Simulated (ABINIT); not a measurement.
# SnSe2 (P-3m1): G0W0 in ABINIT against the bands in the self-energy

Wanted: the cheapest bands in the self-energy that holds the gap of SnSe2 (P-3m1).

Method: PBE and many-body steps on it, plane waves, in ABINIT 10.8.3.

### Step 1. The starting structure

Symmetry: P-3m1, No. 164, trigonal system. Conventional cell: a = 3.811 Å, b = 3.811 Å, c = 6.136 Å, α = 90.00°, β = 90.00°, γ = 120.00°. Sn has 6 Se at 2.68 Å nearest. Nearest to Se lie 3 Sn at 2.68 Å. Farther neighbours and most contacts between anions are not listed.

Coordinates:

```cif
data_structure
_symmetry_space_group_name_H-M 'P 1'
_symmetry_Int_Tables_number 1
_cell_length_a 3.8110
_cell_length_b 3.8110
_cell_length_c 6.1360
_cell_angle_alpha 90.000
_cell_angle_beta 90.000
_cell_angle_gamma 120.000
_cell_volume 77.18
loop_
_atom_site_label
_atom_site_type_symbol
_atom_site_fract_x
_atom_site_fract_y
_atom_site_fract_z
_atom_site_occupancy
Sn1 Sn 0.00000 0.00000 0.00000 1
Se2 Se 0.33333 0.66667 0.24900 1
Se3 Se 0.66667 0.33333 0.75100 1
```

The cell and positions come from the Crystallography Open Database and are kept as given unless a step says otherwise.

### Step 2. Screening, 3×3×2 mesh, 377 bands, screening to 217.7 eV

This step: ABINIT 10.8.3; RPA screening on PBE, plane waves, norm-conserving pseudopotentials.

The RPA dielectric matrix is built and inverted for each q.

File run.abi:

```
acell 3*1.0 Angstrom
rprim 
  3.810999999987 0.000000000003 0.000000000000
  -1.905499999996 3.300422813810 0.000000000000
  0.000000000000 0.000000000000 6.136000000000
ntypat 2
znucl 50 34
natom 3
typat 1 2 2
xred 
  0.000000000000 0.000000000000 0.000000000000
  0.333333333333 0.666666666667 0.249000000000
  0.666666666667 0.333333333333 0.751000000000
pp_dirpath "pseudos"
pseudos "Sn.upf, Se.upf"
ecut 39
ngkpt 3 3 2
nshiftk 1
shiftk 0 0 0
kptopt 1
chksymbreak 0
istwfk *1
occopt 1
irdwfk 1
optdriver 3
nband 377
ecuteps 8
inclvkb 2
awtr 1
symchi 1
indata_prefix "in"
outdata_prefix "out"
tmpdata_prefix "tmp"
```

Command:

```
OMP_NUM_THREADS=1 mpirun -n 8 abinit run.abi > log
```

What it wrote:

```text
.Version 10.8.3 of ABINIT. v10.8.2 released Aug 2026.

 Symmetries : space group P-3 m 1 (#164); Bravais hP (primitive hexag.)
[... echo of the input left out ...]
== DATASET  1 ==================================================================
-   mpi_nproc: 8, omp_nthreads: 1 (-1 if OMP is not activated)

--- !DatasetInfo
iteration_state: {dtset: 1, }
dimensions: {natom: 3, nkpt: 6, mband: 377, nsppol: 1, nspinor: 1, nspden: 1, mpw: 6092, }
cutoff_energies: {ecut:  39.0, pawecutdg:  -1.0, }
electrons: {nelect:   4.60000000E+01, charge:   0.00000000E+00, occopt:   1.00000000E+00, tsmear:   1.00000000E-02, }

 SCREENING: Calculation of the susceptibility and dielectric matrices

 Based on a program developped by R.W. Godby, V. Olevano, G. Onida, and L. Reining.
 Incorporated in ABINIT by V. Olevano, G.-M. Rignanese, and M. Torrent.
.Using double precision arithmetic ; gwpc =  8

[... cell and pseudopotentials left out ...]
--------------------------------------------------------------------------------

 ==== K-mesh for the wavefunctions ====
 Number of points in the irreducible wedge :     6
[... list of points left out ...]
 Together with 12 symmetry operations and time-reversal symmetry
 yields    18 points in the full Brillouin Zone.

 ==== Q-mesh for the screening function ====
 Number of points in the irreducible wedge :     6
[... list of points left out ...]
 Together with 12 symmetry operations and time-reversal symmetry
 yields    18 points in the full Brillouin Zone.

 setmesh: FFT mesh size selected  =    25x   25x   48
          total number of points  =        30000

 vcoul_init : cutoff-mode = AUXILIARY_FUNCTION
 q-points for optical limit:   1
     1)      0.000010    0.000020    0.000030

- screening: taking advantage of time-reversal symmetry
- Maximum band index for partially occupied states nbvw = 23
- Remaining bands to be divided among processors   nbcw = 354
- Number of bands treated by each node ~44

 Number of electrons calculated from density =   46.0000; Expected =   46.0000
 average of density, n =  0.088322
 r_s =    1.3930
 omega_plasma =   28.6675 [eV]

 calculating chi0 at frequencies [eV] :
  1    0.000000E+00    0.000000E+00
  2    0.000000E+00    2.866746E+01

--------------------------------------------------------------------------------
  q-point number  1        q = ( 0.000000, 0.000000, 0.000000) [r.l.u.]
--------------------------------------------------------------------------------
[... chi0 elements left out ...]
 For q-point:  0.000010 0.000020 0.000030
  dielectric constant =  20.2403
  dielectric constant without local fields =  23.0419

  Average fulfillment of the sum rule on Im[epsilon] for q-point    1 :    112.97  [%]
[... wings left out ...]
  q-point number  2        q = ( 0.333333, 0.000000, 0.000000) [r.l.u.]
--------------------------------------------------------------------------------
[... chi0 elements left out ...]
  Average fulfillment of the sum rule on Im[epsilon] for q-point    2 :    121.21  [%]

 [... 4 further q-points ...]
```

Run time: 3.1 min. Hardware: 8 MPI ranks of Arm Neoverse N1, shared host; peak memory 2.6 GiB; 25 min of CPU time.

Numbers from this step:

```yaml
eps_infinity_with_local_fields_on_this_mesh_along_the_program_s_q_direction: 20.24
the_same_without_local_fields: 23.04
plasma_frequency: 28.67 eV
plane_waves_in_the_screening_matrix: 573
```

Local fields lower ε∞ by 12 %. On a Γ-centred mesh this coarse the value itself is usually too large, while a short band sum pulls it down.

### Step 3. 31 bands

This step: G0W0 on PBE, plane waves, norm-conserving pseudopotentials.

Changes to run.abi since step 2:

```diff
@@ -24,8 +24,15 @@
 irdwfk 1
-optdriver 3
-nband 377
+optdriver 4
+nband 31
+gwcalctyp 0
+ecutsigx 39
+symsigma 1
+nkptgw 1
+kptgw 
+  0.0000000000 0.0000000000 0.0000000000
+bdgw 
+  21 25
 ecuteps 8
-inclvkb 2
-awtr 1
-symchi 1
+irdscr 1
+ppmodel 1
 indata_prefix "in"
```

What it wrote:

```text
.Version 10.8.3 of ABINIT. v10.8.2 released Aug 2026.

 Symmetries : space group P-3 m 1 (#164); Bravais hP (primitive hexag.)
[... echo of the input left out ...]
== DATASET  1 ==================================================================
-   mpi_nproc: 8, omp_nthreads: 1 (-1 if OMP is not activated)

--- !DatasetInfo
iteration_state: {dtset: 1, }
dimensions: {natom: 3, nkpt: 6, mband: 31, nsppol: 1, nspinor: 1, nspden: 1, mpw: 6092, }
cutoff_energies: {ecut:  39.0, pawecutdg:  -1.0, }
electrons: {nelect:   4.60000000E+01, charge:   0.00000000E+00, occopt:   1.00000000E+00, tsmear:   1.00000000E-02, }

 SIGMA: Calculation of the GW corrections

 Based on a program developped by R.W. Godby, V. Olevano, G. Onida, and L. Reining.
 Incorporated in ABINIT by V. Olevano, G.-M. Rignanese, and M. Torrent.
.Using double precision arithmetic ; gwpc =  8

[... cell and pseudopotentials left out ...]
--------------------------------------------------------------------------------

 ==== K-mesh for the wavefunctions ====
 Number of points in the irreducible wedge :     6
[... list of points left out ...]
 Together with 12 symmetry operations and time-reversal symmetry
 yields    18 points in the full Brillouin Zone.

 ==== Q-mesh for screening function ====
 Number of points in the irreducible wedge :     6
[... list of points left out ...]
 Together with 12 symmetry operations and time-reversal symmetry
 yields    18 points in the full Brillouin Zone.

 vcoul_init : cutoff-mode = AUXILIARY_FUNCTION
 q-points for optical limit:   1
     1)      0.000010    0.000020    0.000030
 setmesh: FFT mesh size selected  =    36x   36x   72
          total number of points  =        93312

 Number of electrons calculated from density =   46.0000; Expected =   46.0000
 average of density, n =  0.088322
 r_s =    1.3930
 omega_plasma =   28.6675 [eV]

 === KS Band Gaps ===
  >>>> For spin  1
   Minimum direct gap =   1.0626 [eV], located at k-point      :   0.0000  0.0000  0.0000
   Fundamental gap    =   1.0626 [eV], Top of valence bands at :   0.0000  0.0000  0.0000
                                       Bottom of conduction at :   0.0000  0.0000  0.0000
 SIGMA fundamental parameters:
 PLASMON POLE MODEL  1
 number of plane-waves for SigmaX                 5979
 number of plane-waves for SigmaC and W            573
 number of plane-waves for wavefunctions          5979
 number of bands                                    31
 number of independent spin polarizations            1
 number of spinorial components                      1
 number of k-points in IBZ                           6
 number of q-points in IBZ                           6
 number of symmetry operations                      12
 number of k-points in BZ                           18
 number of q-points in BZ                           18
 number of frequencies for dSigma/dE                 9
 frequency step for dSigma/dE [eV]                0.25
 number of omega for Sigma on real axis              0
 max omega for Sigma on real axis  [eV]           0.00
 zcut for avoiding poles [eV]                     0.10

 EPSILON^-1 parameters (SCR file):
 dimension of the eps^-1 matrix on file            573
 dimension of the eps^-1 matrix used               573
 number of plane-waves for wavefunctions          5979
 number of bands                                   377
 number of q-points in IBZ                           6
 number of frequencies                               2
 number of real frequencies                          1
 number of imag frequencies                          1

 matrix elements of self-energy operator (all in [eV])

 Perturbative Calculation

--- !SelfEnergy_ee
iteration_state: {dtset: 1, }
kpoint     : [   0.000,    0.000,    0.000, ]
spin       : 1
KS_gap     :    1.063
QP_gap     :    1.789
Delta_QP_KS:    0.726
data: !SigmaeeData |
     Band     E0 <VxcDFT>   SigX SigC(E0)      Z dSigC/dE  Sig(E)    E-E0       E
       21   3.393 -13.952 -17.164   3.825   0.804  -0.243 -13.459   0.493   3.886
       22   3.393 -13.952 -17.164   3.825   0.804  -0.243 -13.459   0.493   3.886
       23   3.798 -14.046 -17.403   3.857   0.809  -0.237 -13.641   0.405   4.203
       24   4.861 -13.167 -10.116  -1.678   0.824  -0.214 -12.036   1.131   5.992
       25   6.747 -11.004  -7.092  -2.401   0.833  -0.201  -9.745   1.259   8.005

== END DATASET(S) ==============================================================
================================================================================

 -outvars: echo values of variables after computation  --------
           etotal      0.0000000000E+00
            nband          31
             nkpt           6
          spgroup         164
 [... the other variables as echoed above ...]

 Calculation completed.
```

It took 7.9 s on 8 MPI ranks; peak memory 1.8 GiB; 63 s of CPU time.

Numbers from this step:

| Item | Value |
| --- | --- |
| G0W0 gap on the points computed | 1.789 eV |
| starting gap on the mesh | 1.063 eV |
| k of the valence top | 0, 0, 0 |
| k of the conduction bottom | 0, 0, 0 |
| Z at the valence top | 0.809 |
| Z at the conduction bottom | 0.824 |
| least direct G0W0 gap on the computed points | 1.789 eV |

### Step 4. 34 bands

Changes to run.abi since step 3:

```diff
@@ -25,3 +25,3 @@
 optdriver 4
-nband 31
+nband 34
 gwcalctyp 0
```

What it wrote:

```text
.Version 10.8.3 of ABINIT. v10.8.2 released Aug 2026.

 Symmetries : space group P-3 m 1 (#164); Bravais hP (primitive hexag.)
[... echo of the input left out ...]
== DATASET  1 ==================================================================
-   mpi_nproc: 8, omp_nthreads: 1 (-1 if OMP is not activated)

--- !DatasetInfo
iteration_state: {dtset: 1, }
dimensions: {natom: 3, nkpt: 6, mband: 34, nsppol: 1, nspinor: 1, nspden: 1, mpw: 6092, }
cutoff_energies: {ecut:  39.0, pawecutdg:  -1.0, }
electrons: {nelect:   4.60000000E+01, charge:   0.00000000E+00, occopt:   1.00000000E+00, tsmear:   1.00000000E-02, }

 SIGMA: Calculation of the GW corrections

 Based on a program developped by R.W. Godby, V. Olevano, G. Onida, and L. Reining.
 Incorporated in ABINIT by V. Olevano, G.-M. Rignanese, and M. Torrent.
.Using double precision arithmetic ; gwpc =  8

[... cell and pseudopotentials left out ...]
--------------------------------------------------------------------------------

 ==== K-mesh for the wavefunctions ====
 Number of points in the irreducible wedge :     6
[... list of points left out ...]
 Together with 12 symmetry operations and time-reversal symmetry
 yields    18 points in the full Brillouin Zone.

 ==== Q-mesh for screening function ====
 Number of points in the irreducible wedge :     6
[... list of points left out ...]
 Together with 12 symmetry operations and time-reversal symmetry
 yields    18 points in the full Brillouin Zone.

 vcoul_init : cutoff-mode = AUXILIARY_FUNCTION
 q-points for optical limit:   1
     1)      0.000010    0.000020    0.000030
 setmesh: FFT mesh size selected  =    36x   36x   72
          total number of points  =        93312

 Number of electrons calculated from density =   46.0000; Expected =   46.0000
[...]
number of q-points in IBZ                           6
 number of symmetry operations                      12
 number of k-points in BZ                           18
 number of q-points in BZ                           18
 number of frequencies for dSigma/dE                 9
 frequency step for dSigma/dE [eV]                0.25
 number of omega for Sigma on real axis              0
 max omega for Sigma on real axis  [eV]           0.00
 zcut for avoiding poles [eV]                     0.10

 EPSILON^-1 parameters (SCR file):
 dimension of the eps^-1 matrix on file            573
 dimension of the eps^-1 matrix used               573
 number of plane-waves for wavefunctions          5979
 number of bands                                   377
 number of q-points in IBZ                           6
 number of frequencies                               2
 number of real frequencies                          1
 number of imag frequencies                          1

 matrix elements of self-energy operator (all in [eV])

 Perturbative Calculation

--- !SelfEnergy_ee
iteration_state: {dtset: 1, }
kpoint     : [   0.000,    0.000,    0.000, ]
spin       : 1
KS_gap     :    1.063
QP_gap     :    1.799
Delta_QP_KS:    0.736
data: !SigmaeeData |
     Band     E0 <VxcDFT>   SigX SigC(E0)      Z dSigC/dE  Sig(E)    E-E0       E
       21   3.393 -13.952 -17.164   3.618   0.801  -0.249 -13.627   0.325   3.717
       22   3.393 -13.952 -17.164   3.618   0.801  -0.249 -13.627   0.325   3.717
       23   3.798 -14.046 -17.403   3.630   0.805  -0.243 -13.826   0.220   4.018
       24   4.861 -13.167 -10.116  -1.884   0.820  -0.220 -12.211   0.956   5.817
       25   6.747 -11.004  -7.092  -2.649   0.827  -0.209  -9.959   1.045   7.792

== END DATASET(S) ==============================================================
================================================================================

 -outvars: echo values of variables after computation  --------
           etotal      0.0000000000E+00
            nband          34
             nkpt           6
          spgroup         164
 [... the other variables as echoed above ...]

 Calculation completed.
```

Elapsed: 8.8 s, on 8 MPI ranks; peak memory 1.8 GiB.

Numbers from this step:

- G0W0 gap on the points computed: 1.799 eV
- starting gap on the mesh: 1.063 eV
- k of the valence top: 0, 0, 0
- k of the conduction bottom: 0, 0, 0
- Z at the valence top: 0.805
- Z at the conduction bottom: 0.82
- least direct G0W0 gap on the computed points: 1.799 eV

### Step 5. 54 bands

Changes to run.abi since step 4:

```diff
@@ -25,3 +25,3 @@
 optdriver 4
-nband 34
+nband 54
 gwcalctyp 0
```

What it wrote:

```text
.Version 10.8.3 of ABINIT. v10.8.2 released Aug 2026.

 Symmetries : space group P-3 m 1 (#164); Bravais hP (primitive hexag.)
[... echo of the input left out ...]
== DATASET  1 ==================================================================
-   mpi_nproc: 8, omp_nthreads: 1 (-1 if OMP is not activated)

--- !DatasetInfo
iteration_state: {dtset: 1, }
dimensions: {natom: 3, nkpt: 6, mband: 54, nsppol: 1, nspinor: 1, nspden: 1, mpw: 6092, }
cutoff_energies: {ecut:  39.0, pawecutdg:  -1.0, }
electrons: {nelect:   4.60000000E+01, charge:   0.00000000E+00, occopt:   1.00000000E+00, tsmear:   1.00000000E-02, }

 SIGMA: Calculation of the GW corrections

 Based on a program developped by R.W. Godby, V. Olevano, G. Onida, and L. Reining.
 Incorporated in ABINIT by V. Olevano, G.-M. Rignanese, and M. Torrent.
.Using double precision arithmetic ; gwpc =  8

[... cell and pseudopotentials left out ...]
--------------------------------------------------------------------------------

 ==== K-mesh for the wavefunctions ====
 Number of points in the irreducible wedge :     6
[... list of points left out ...]
 Together with 12 symmetry operations and time-reversal symmetry
 yields    18 points in the full Brillouin Zone.

 ==== Q-mesh for screening function ====
 Number of points in the irreducible wedge :     6
[... list of points left out ...]
 Together with 12 symmetry operations and time-reversal symmetry
 yields    18 points in the full Brillouin Zone.

 vcoul_init : cutoff-mode = AUXILIARY_FUNCTION
 q-points for optical limit:   1
     1)      0.000010    0.000020    0.000030
 setmesh: FFT mesh size selected  =    36x   36x   72
          total number of points  =        93312

 Number of electrons calculated from density =   46.0000; Expected =   46.0000
[...]
number of q-points in IBZ                           6
 number of symmetry operations                      12
 number of k-points in BZ                           18
 number of q-points in BZ                           18
 number of frequencies for dSigma/dE                 9
 frequency step for dSigma/dE [eV]                0.25
 number of omega for Sigma on real axis              0
 max omega for Sigma on real axis  [eV]           0.00
 zcut for avoiding poles [eV]                     0.10

 EPSILON^-1 parameters (SCR file):
 dimension of the eps^-1 matrix on file            573
 dimension of the eps^-1 matrix used               573
 number of plane-waves for wavefunctions          5979
 number of bands                                   377
 number of q-points in IBZ                           6
 number of frequencies                               2
 number of real frequencies                          1
 number of imag frequencies                          1

 matrix elements of self-energy operator (all in [eV])

 Perturbative Calculation

--- !SelfEnergy_ee
iteration_state: {dtset: 1, }
kpoint     : [   0.000,    0.000,    0.000, ]
spin       : 1
KS_gap     :    1.063
QP_gap     :    1.883
Delta_QP_KS:    0.820
data: !SigmaeeData |
     Band     E0 <VxcDFT>   SigX SigC(E0)      Z dSigC/dE  Sig(E)    E-E0       E
       21   3.393 -13.952 -17.164   2.859   0.791  -0.264 -14.231  -0.280   3.113
       22   3.393 -13.952 -17.164   2.859   0.791  -0.264 -14.231  -0.280   3.113
       23   3.798 -14.046 -17.403   2.817   0.794  -0.260 -14.475  -0.429   3.370
       24   4.861 -13.167 -10.116  -2.568   0.810  -0.234 -12.776   0.391   5.252
       25   6.747 -11.004  -7.092  -3.387   0.816  -0.226 -10.576   0.428   7.175

== END DATASET(S) ==============================================================
================================================================================

 -outvars: echo values of variables after computation  --------
           etotal      0.0000000000E+00
            nband          54
             nkpt           6
          spgroup         164
 [... the other variables as echoed above ...]

 Calculation completed.
```

Run time: 10 s. Hardware: 8 MPI ranks; peak memory 1.9 GiB; 81 s of CPU time.

This step gave:

- G0W0 gap on the points computed: 1.882 eV
- starting gap on the mesh: 1.063 eV
- k of the valence top: 0, 0, 0
- k of the conduction bottom: 0, 0, 0
- Z at the valence top: 0.794
- Z at the conduction bottom: 0.81
- least direct G0W0 gap on the computed points: 1.882 eV

(Part 1 of 2 ends here.)

[Paths, hosts, dates, memory and timing lines, banners, echoed tables and standing remarks are left out of the program output.]

[Logs are printed without paths, hosts, clocks, repeated set-up lines and the standing remarks that a program may print on its own settings, such as how far it seeks lower states.]

[Runs of the session that timed out or met a known fault of the program may be left out.]

[Hosts, paths, dates, database ids (printed as entryN), source tags and the programs' standing remarks are cut or masked in the printed files.]

[G0W0 gaps are taken among the corrected bands and points alone; a level outside them can change the order at an edge.]

[Where the unnamed code stands beside ABINIT at settings called matched, ABINIT's density can come from a denser mesh and the files from another edition; pairs whose starting gaps differed by over 0.03 eV were left out, so agreement reads better than it is.]
